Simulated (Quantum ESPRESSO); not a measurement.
# Bands by layer and vacuum level of monolayer T-MgBr2, strain +1 %, part 3 of 4

Wanted: the bands by layer, the work function or ionisation potential, and valence spectra of monolayer T-MgBr2, strain +1 %.

Quantum ESPRESSO 7.5; DFT, PBEsol, plane waves, ultrasoft GBRV pseudopotentials, scalar-relativistic.

So far, gap on the k-mesh (eV): step 2 (relaxation) 4.82.

**5. Bands by layer**

The bands are solved at chosen points on the fixed potential, and their plane-wave coefficients give each state's share by layer.

The input, bands.in:

```
&control
  calculation = 'bands'
  prefix = 'pes'
  outdir = './tmp'
  pseudo_dir = './pp'
  verbosity = 'high'
/
&system
  ibrav = 0
  nat = 3
  ntyp = 2
  ecutwfc = 40.0
  ecutrho = 200.0
  occupations = 'smearing'
  nbnd = 20
  smearing = 'fd'
  degauss = 0.00147
/
&electrons
  conv_thr = 1.8e-08
  mixing_beta = 0.3
  electron_maxstep = 120
  mixing_mode = 'local-TF'
  diago_full_acc = .true.
/
ATOMIC_SPECIES
Br 79.9040 br_pbesol_v1.4.uspp.F.UPF
Mg 24.3050 mg_pbesol_v1.4.uspp.F.UPF
CELL_PARAMETERS angstrom
 3.848099930 0.000000000 0.000000000
 -1.924049960 3.332550740 0.000000000
 0.000000000 0.000000000 18.129999570
ATOMIC_POSITIONS crystal
Br 0.333333330 0.666666670 0.581958300
Mg 0.000000000 0.000000000 0.500000000
Br 0.666666670 0.333333330 0.418041700
K_POINTS crystal
48
 0.33333333 0.33333333 0.00000000 1
 0.31666667 0.31666667 0.00000000 1
 0.30000000 0.30000000 0.00000000 1
 0.28333333 0.28333333 0.00000000 1
 0.26666667 0.26666667 0.00000000 1
 0.25000000 0.25000000 0.00000000 1
 ! [... 40 more points ...]
 0.36666667 0.26666667 0.00000000 1
 0.35000000 0.30000000 0.00000000 1
```

Launch:

```sh
OMP_NUM_THREADS=1 mpirun -n 4 pw.x -nk 4 -in bands.in > bands.out
```

Log:

```text
[banner, memory and clock lines left out]
Program PWSCF v.7.5 starts

          URL

     Atomic positions and unit cell read from directory:
     ./tmp/pes.save/

     Message from routine setup:
     using ibrav=0 with symmetry is DISCOURAGED, use correct ibrav instead

     G-vector sticks info

     bravais-lattice index     =            0
     lattice parameter (alat)  =       7.2719  a.u.
     unit-cell volume          =    1568.9804 (a.u.)^3
     number of atoms/cell      =            3
     number of atomic types    =            2
     number of electrons       =        24.00
     number of Kohn-Sham states=           20
     kinetic-energy cutoff     =      40.0000  Ry
     charge density cutoff     =     200.0000  Ry
     Exchange-correlation= SLA  PW   PSX  PSC
                           (   1   4  10   8   0   0   0)

     celldm(1)=   7.271855  celldm(2)=   0.000000  celldm(3)=   0.000000
     celldm(4)=   0.000000  celldm(5)=   0.000000  celldm(6)=   0.000000

     crystal axes: (cart. coord. in units of alat)
               a(1) = (   1.000000   0.000000   0.000000 )
               a(2) = (  -0.500000   0.866025   0.000000 )
               a(3) = (   0.000000   0.000000   4.711416 )

     reciprocal axes: (cart. coord. in units 2 pi/alat)
               b(1) = (  1.000000  0.577351 -0.000000 )
               b(2) = (  0.000000  1.154701  0.000000 )
               b(3) = (  0.000000 -0.000000  0.212250 )

     PseudoPot. # 1 for Br read from file:
     ./pp/br_pbesol_v1.4.uspp.F.UPF
     Pseudo is Ultrasoft + core correction, Zval =  7.0
     Generated by new atomic code, or converted to UPF format
     Using radial grid of  879 points,  6 beta functions with:
                l(1) =   0
                l(2) =   0
                l(3) =   1
                l(4) =   1
                l(5) =   2
                l(6) =   2
     Q(r) pseudized with  8 coefficients,  rinner =    1.200   1.200   1.200
                                                       1.200   1.200

     PseudoPot. # 2 for Mg read from file:
     ./pp/mg_pbesol_v1.4.uspp.F.UPF
     Pseudo is Ultrasoft, Zval = 10.0
     Generated by new atomic code, or converted to UPF format
     Using radial grid of  821 points,  7 beta functions with:
                l(1) =   0
                l(2) =   0
                l(3) =   0
                l(4) =   1
                l(5) =   1
                l(6) =   2
                l(7) =   2
     Q(r) pseudized with  8 coefficients,  rinner =    1.200   1.200   1.200
                                                       1.200   1.200

     atomic species   valence    mass     pseudopotential
     Br                7.00    79.90400     Br( 1.00)
     Mg               10.00    24.30500     Mg( 1.00)

     12 Sym. Ops., with inversion, found

                                    s                        frac. trans.

      isym =  1     identity

 cryst.   s( 1) = (     1          0          0      )
                  (     0          1          0      )
                  (     0          0          1      )

 cart.    s( 1) = (  1.0000000 -0.0000000  0.0000000 )
                  (  0.0000000  1.0000000  0.0000000 )
                  (  0.0000000  0.0000000  1.0000000 )

      isym =  2     180 deg rotation - cart. axis [1,0,0]

 cryst.   s( 2) = (     1          0          0      )
                  (    -1         -1          0      )
                  (     0          0         -1      )

 cart.    s( 2) = (  1.0000000 -0.0000000  0.0000000 )
                  (  0.0000000 -1.0000000  0.0000000 )
                  (  0.0000000  0.0000000 -1.0000000 )

      isym =  3     120 deg rotation - cryst. axis [0,0,1]

 cryst.   s( 3) = (     0          1          0      )
                  (    -1         -1          0      )
                  (     0          0          1      )

 cart.    s( 3) = ( -0.5000000 -0.8660258  0.0000000 )
                  (  0.8660250 -0.5000000  0.0000000 )
                  (  0.0000000  0.0000000  1.0000000 )

      isym =  4     120 deg rotation - cryst. axis [0,0,-1]

 cryst.   s( 4) = (    -1         -1          0      )
                  (     1          0          0      )
                  (     0          0          1      )

 cart.    s( 4) = ( -0.5000000  0.8660258  0.0000000 )
                  ( -0.8660250 -0.5000000  0.0000000 )
                  (  0.0000000  0.0000000  1.0000000 )

      isym =  5     180 deg rotation - cryst. axis [0,1,0]

 cryst.   s( 5) = (    -1         -1          0      )
[...]
cart.    s( 5) = ( -0.5000000 -0.8660258  0.0000000 )
[...]
isym =  6     180 deg rotation - cryst. axis [1,1,0]

 cryst.   s( 6) = (     0          1          0      )
[...]
cart.    s( 6) = ( -0.5000000  0.8660258  0.0000000 )
[...]
isym =  7     inversion

 cryst.   s( 7) = (    -1          0          0      )
[...]
cart.    s( 7) = ( -1.0000000  0.0000000  0.0000000 )
[...]
isym =  8     inv. 180 deg rotation - cart. axis [1,0,0]

 cryst.   s( 8) = (    -1          0          0      )
[...]
cart.    s( 8) = ( -1.0000000  0.0000000  0.0000000 )
[...]
isym =  9     inv. 120 deg rotation - cryst. axis [0,0,1]

 cryst.   s( 9) = (     0         -1          0      )
[...]
cart.    s( 9) = (  0.5000000  0.8660258  0.0000000 )
[...]
isym = 10     inv. 120 deg rotation - cryst. axis [0,0,-1]

 cryst.   s(10) = (     1          1          0      )
[...]
cart.    s(10) = (  0.5000000 -0.8660258  0.0000000 )
[...]
isym = 11     inv. 180 deg rotation - cryst. axis [0,1,0]

 cryst.   s(11) = (     1          1          0      )
                  (     0         -1          0      )
                  (     0          0          1      )

 cart.    s(11) = (  0.5000000  0.8660258  0.0000000 )
                  (  0.8660250 -0.5000000  0.0000000 )
                  (  0.0000000  0.0000000  1.0000000 )

      isym = 12     inv. 180 deg rotation - cryst. axis [1,1,0]

 cryst.   s(12) = (     0         -1          0      )
                  (    -1          0          0      )
                  (     0          0          1      )

 cart.    s(12) = (  0.5000000 -0.8660258  0.0000000 )
                  ( -0.8660250 -0.5000000  0.0000000 )
                  (  0.0000000  0.0000000  1.0000000 )

   Cartesian axes

     site n.     atom                  positions (alat units)
         1        Br     tau(   1) = (  -0.0000000   0.5773500   2.7418476  )
[...]
k(    9) = (   0.2000000   0.3464103   0.0000000), wk =   0.0416667
        k(   10) = (   0.1833333   0.3175428   0.0000000), wk =   0.0416667
        k(   11) = (   0.1666667   0.2886753   0.0000000), wk =   0.0416667
        k(   12) = (   0.1500000   0.2598077   0.0000000), wk =   0.0416667
        k(   13) = (   0.1333333   0.2309402   0.0000000), wk =   0.0416667
        k(   14) = (   0.1166667   0.2020727   0.0000000), wk =   0.0416667
        k(   15) = (   0.1000000   0.1732052   0.0000000), wk =   0.0416667
        k(   16) = (   0.0833333   0.1443376   0.0000000), wk =   0.0416667
[...]
cryst. coord.
[...]
k(   41) = (   0.4666667   0.0666667   0.0000000), wk =   0.0416667
        k(   42) = (   0.4500000   0.1000000   0.0000000), wk =   0.0416667
        k(   43) = (   0.4333333   0.1333333   0.0000000), wk =   0.0416667
        k(   44) = (   0.4166667   0.1666667   0.0000000), wk =   0.0416667
        k(   45) = (   0.4000000   0.2000000   0.0000000), wk =   0.0416667
        k(   46) = (   0.3833333   0.2333333   0.0000000), wk =   0.0416667
        k(   47) = (   0.3666667   0.2666667   0.0000000), wk =   0.0416667
        k(   48) = (   0.3500000   0.3000000   0.0000000), wk =   0.0416667

     Dense  grid:    74987 G-vectors     FFT dimensions: (  36,  36, 160)

     Smooth grid:    53699 G-vectors     FFT dimensions: (  30,  30, 144)

     Dynamical RAM for                 wfc:       2.05 MB

     Dynamical RAM for     wfc (w. buffer):       2.05 MB

     Dynamical RAM for           str. fact:       2.29 MB

     Dynamical RAM for           local pot:       0.00 MB

     Dynamical RAM for          nlocal pot:       5.63 MB

     Dynamical RAM for                qrad:       3.03 MB

     Dynamical RAM for          rho,v,vnew:       8.18 MB

     Dynamical RAM for           G-vectors:       4.70 MB

     Dynamical RAM for          h,s,v(r/c):       0.07 MB

     Dynamical RAM for          <psi|beta>:       0.02 MB

     Dynamical RAM for                 psi:       4.09 MB

     Dynamical RAM for                hpsi:       4.09 MB

     Dynamical RAM for                spsi:       4.09 MB

     Dynamical RAM for      wfcinit/wfcrot:       4.10 MB

     Dynamical RAM for           addusdens:      60.07 MB

     The potential is recalculated from file :
     ./tmp/pes.save/charge-density

     negative rho (up, down):  7.798E-05 0.000E+00
     Starting wfcs are   13 randomized atomic wfcs +    7 random wfcs

     Band Structure Calculation
     Davidson diagonalization with overlap

     Computing kpt #:     1  of    12 on this pool

     Computing kpt #:     2  of    12 on this pool

     Computing kpt #:     3  of    12 on this pool

     Computing kpt #:     4  of    12 on this pool

     Computing kpt #:     5  of    12 on this pool

     Computing kpt #:     6  of    12 on this pool

     Computing kpt #:     7  of    12 on this pool

     Computing kpt #:     8  of    12 on this pool

     Computing kpt #:     9  of    12 on this pool

     Computing kpt #:    10  of    12 on this pool

     Computing kpt #:    11  of    12 on this pool
     c_bands:  1 eigenvalues not converged

     Computing kpt #:    12  of    12 on this pool
     c_bands:  1 eigenvalues not converged

     ethr =  7.50E-11,  avg # of iterations = 95.5

     End of band structure calculation

          k = 0.3333 0.5774 0.0000 (  6693 PWs)   bands (ev):

   -77.8276 -44.7855 -44.7841 -44.7841 -16.9312 -16.9312  -6.9585  -6.4188
    -6.4188  -5.7553  -4.6375  -4.6375   2.4145   4.1659   4.1659   5.3956
     5.9001   5.9001   5.9651   6.4853

          k = 0.3167 0.5485 0.0000 (  6683 PWs)   bands (ev):

   -77.8276 -44.7855 -44.7842 -44.7839 -16.9488 -16.9174  -6.9750  -6.4312
    -6.3883  -5.7273  -4.6854  -4.5915   2.4095   4.1132   4.2014   5.3353
     5.7753   5.9159   6.0048   6.4877

          k = 0.3000 0.5196 0.0000 (  6679 PWs)   bands (ev):

   -77.8276 -44.7855 -44.7843 -44.7838 -16.9718 -16.9064  -7.0075  -6.4599
    -6.3110  -5.6531  -4.7381  -4.5444   2.4011   4.0274   4.2370   5.2265
     5.6157   5.8461   5.9959   6.4519

          k = 0.2833 0.4907 0.0000 (  6681 PWs)   bands (ev):

   -77.8276 -44.7855 -44.7844 -44.7836 -17.0005 -16.8989  -7.0346  -6.4867
    -6.2104  -5.5492  -4.7924  -4.4982   2.3961   3.9259   4.2539   5.1074
     5.4581   5.7280   5.9027   6.3571

          k = 0.2667 0.4619 0.0000 (  6697 PWs)   bands (ev):

   -77.8276 -44.7856 -44.7844 -44.7834 -17.0348 -16.8954  -7.0451  -6.4991
    -6.1015  -5.4277  -4.8438  -4.4548   2.3978   3.8222   4.2356   4.9777
     5.3108   5.6218   5.7338   6.2002

          k = 0.2500 0.4330 0.0000 (  6681 PWs)   bands (ev):

   -77.8276 -44.7856 -44.7844 -44.7833 -17.0744 -16.8961  -7.0354  -6.4899
    -5.9937  -5.2961  -4.8862  -4.4154   2.4070   3.7249   4.1682   4.8489
     5.1720   5.5266   5.5277   6.0051

          k = 0.2333 0.4041 0.0000 (  6693 PWs)   bands (ev):

   -77.8276 -44.7856 -44.7843 -44.7831 -17.1187 -16.9010  -7.0060  -6.4555
    -5.8942  -5.1596  -4.9126  -4.3811   2.4221   3.6392   4.0420   4.7533
     5.0275   5.3190   5.3933   5.8092

          k = 0.2167 0.3753 0.0000 (  6703 PWs)   bands (ev):

   -77.8276 -44.7856 -44.7842 -44.7830 -17.1669 -16.9101  -6.9603  -6.3943
    -5.8070  -5.0220  -4.9164  -4.3528   2.4403   3.5668   3.8659   4.7008
     4.8498   5.1460   5.2191   5.6414

          k = 0.2000 0.3464 0.0000 (  6703 PWs)   bands (ev):

[...]
4.6501   5.0130   5.0759   5.5224

          k = 0.1833 0.3175 0.0000 (  6719 PWs)   bands (ev):

[...]
4.5347   4.9017   5.0381   5.4605

          k = 0.1667 0.2887 0.0000 (  6707 PWs)   bands (ev):

[...]
4.3672   4.8111   5.0796   5.4476

          k = 0.1500 0.2598 0.0000 (  6701 PWs)   bands (ev):

[...]
4.1951   4.7525   5.1074   5.4662

          k = 0.1333 0.2309 0.0000 (  6703 PWs)   bands (ev):

[...]
4.0443   4.7357   5.0495   5.4957

          k = 0.1167 0.2021 0.0000 (  6705 PWs)   bands (ev):

[...]
3.9363   4.7631   4.9413   5.5082

          k = 0.1000 0.1732 0.0000 (  6725 PWs)   bands (ev):

[...]
3.8954   4.8268   4.8311   5.4477

          k = 0.0833 0.1443 0.0000 (  6735 PWs)   bands (ev):

[...]
3.9275   4.7423   4.9082   5.3070

[...]
k = 0.4667 0.3464 0.0000 (  6710 PWs)   bands (ev):

[...]
5.3166   6.0643   6.1581   6.5460

          k = 0.4500 0.3753 0.0000 (  6722 PWs)   bands (ev):

[...]
5.1045   6.1122   6.1947   6.6535

          k = 0.4333 0.4041 0.0000 (  6706 PWs)   bands (ev):

[...]
4.8978   6.1463   6.2361   6.6873

          k = 0.4167 0.4330 0.0000 (  6720 PWs)   bands (ev):

[...]
4.9995   6.1597   6.2658   6.6647

          k = 0.4000 0.4619 0.0000 (  6696 PWs)   bands (ev):

   -77.8276 -44.7855 -44.7846 -44.7834 -16.9994 -16.9039  -7.1713  -6.6041
    -5.9721  -5.4290  -4.7435  -4.5275   2.1858   3.7624   4.0363   4.6393
     5.1631   6.1397   6.2588   6.6539

          k = 0.3833 0.4907 0.0000 (  6674 PWs)   bands (ev):

   -77.8276 -44.7855 -44.7845 -44.7836 -16.9821 -16.9057  -7.1008  -6.5413
    -6.1389  -5.5417  -4.7385  -4.5412   2.2994   3.9629   4.1447   4.7459
     5.3662   6.0782   6.2069   6.6425

          k = 0.3667 0.5196 0.0000 (  6674 PWs)   bands (ev):

   -77.8276 -44.7855 -44.7844 -44.7837 -16.9644 -16.9104  -7.0323  -6.4817
    -6.2813  -5.6483  -4.7150  -4.5644   2.3708   4.1005   4.1488   5.0207
     5.5911   5.9854   6.1310   6.5886

          k = 0.3500 0.5485 0.0000 (  6684 PWs)   bands (ev):

   -77.8276 -44.7855 -44.7842 -44.7839 -16.9472 -16.9186  -6.9788  -6.4366
    -6.3815  -5.7264  -4.6798  -4.5967   2.4056   4.1465   4.1665   5.2905
     5.7949   5.9027   6.0458   6.5132

     XML data file, pseudopotentials, collected wavefunctions

                                        0.00s GPU  (    1303 calls)
```

It took 69 s on 4 MPI ranks of Intel Xeon at 2.70GHz, shared host.

A(k,E), total over k along the path and E. Zero: valence-band maximum.

Ten even steps from '_' (0.01 eV⁻¹) to '@' (5.76 eV⁻¹), each cell a mean:
```
======--::..--==::::::::::::::::::----::..__________::======
______..::====++++++==--::--======--::::::::::::::----______
__________......::::..::::::..::::::::::::::::::::..________
::::::::....::::....::::....::..__::::..____________..::::::
________________..::____....__..::____..::::::::::::________
____________________::::..::::______________________________
____________________________________________________________
____________________________________________________________
____________________________________________________________
____________________________________________________________
____________________________________________________________
____________________________________________________________
____________________________________________________________
____________________..::::::....____________________________
--::::::::--==**####@@@@@@@@@@%%**++++++============--::----
::::::--====--::--==--..__..::--======------======----::::::
::::::::::::--==::______________::::..::::......::----::::::
--==----::::::..__________________..::::____________..------
==--------::::::::::::::::::::::::::::::--::::::::::::----==
__......________________________________..::::::::::::::..__
____________________________________________________________
____________________________________________________________
```
Columns: k along the path (Å⁻¹) from 0 to 2.58; rows upwards: E (eV) from -4.73 to 8.30.

A(k,E), top over k along the path and E. Zero: valence-band maximum.

Values in eV⁻¹, 12 rows by 16 columns, each cell a mean:
```
0.39 0.42 0.55 0.73 0.60 0.45 0.32 0.37 0.55 0.58 0.44 0.27 0.23 0.33 0.47 0.39
0.21 0.21 0.22 0.31 0.40 0.44 0.37 0.41 0.39 0.35 0.30 0.29 0.31 0.23 0.15 0.21
0.02 0.02 0.02 0.03 0.21 0.28 0.31 0.29 0.27 0.21 0.22 0.22 0.23 0.22 0.09 0.02
0.00 0.00 0.01 0.01 0.01 0.08 0.25 0.17 0.02 0.01 0.01 0.01 0.02 0.01 0.01 0.00
0.00 0.00 0.00 0.01 0.01 0.01 0.01 0.01 0.01 0.01 0.01 0.01 0.01 0.01 0.00 0.00
0.00 0.00 0.01 0.01 0.01 0.01 0.01 0.01 0.01 0.01 0.01 0.01 0.01 0.01 0.01 0.00
0.01 0.01 0.01 0.01 0.02 0.02 0.03 0.03 0.02 0.02 0.01 0.01 0.01 0.01 0.01 0.01
0.10 0.18 0.27 0.36 0.65 0.95 1.18 1.06 0.70 0.59 0.49 0.33 0.24 0.17 0.13 0.10
0.57 0.69 0.71 0.79 0.82 0.66 0.42 0.54 0.86 0.72 0.75 0.87 0.96 0.95 0.76 0.57
0.82 0.62 0.56 0.47 0.19 0.05 0.04 0.05 0.10 0.33 0.33 0.17 0.09 0.19 0.54 0.81
0.31 0.31 0.27 0.22 0.18 0.21 0.20 0.21 0.20 0.20 0.27 0.44 0.51 0.49 0.38 0.32
0.01 0.01 0.01 0.01 0.01 0.01 0.01 0.01 0.01 0.01 0.01 0.02 0.02 0.02 0.02 0.01
```
Columns: k along the path (Å⁻¹) from 0 to 2.58; rows upwards: E (eV) from -4.73 to 8.30.

(Continued in part 4 of 4.)

[Logs are printed without paths, hosts, clocks, repeated set-up lines and the standing remarks that a program may print on its own settings, such as how far it seeks lower states.]

[Hosts, paths, dates, database ids (printed as entryN), source tags and the programs' standing remarks are cut or masked in the printed files.]

[Maps of the electrostatic potential energy from the unnamed code leave out the sawtooth potential of an applied field or a dipole correction, so their vacuum need not be flat; work functions include it.]
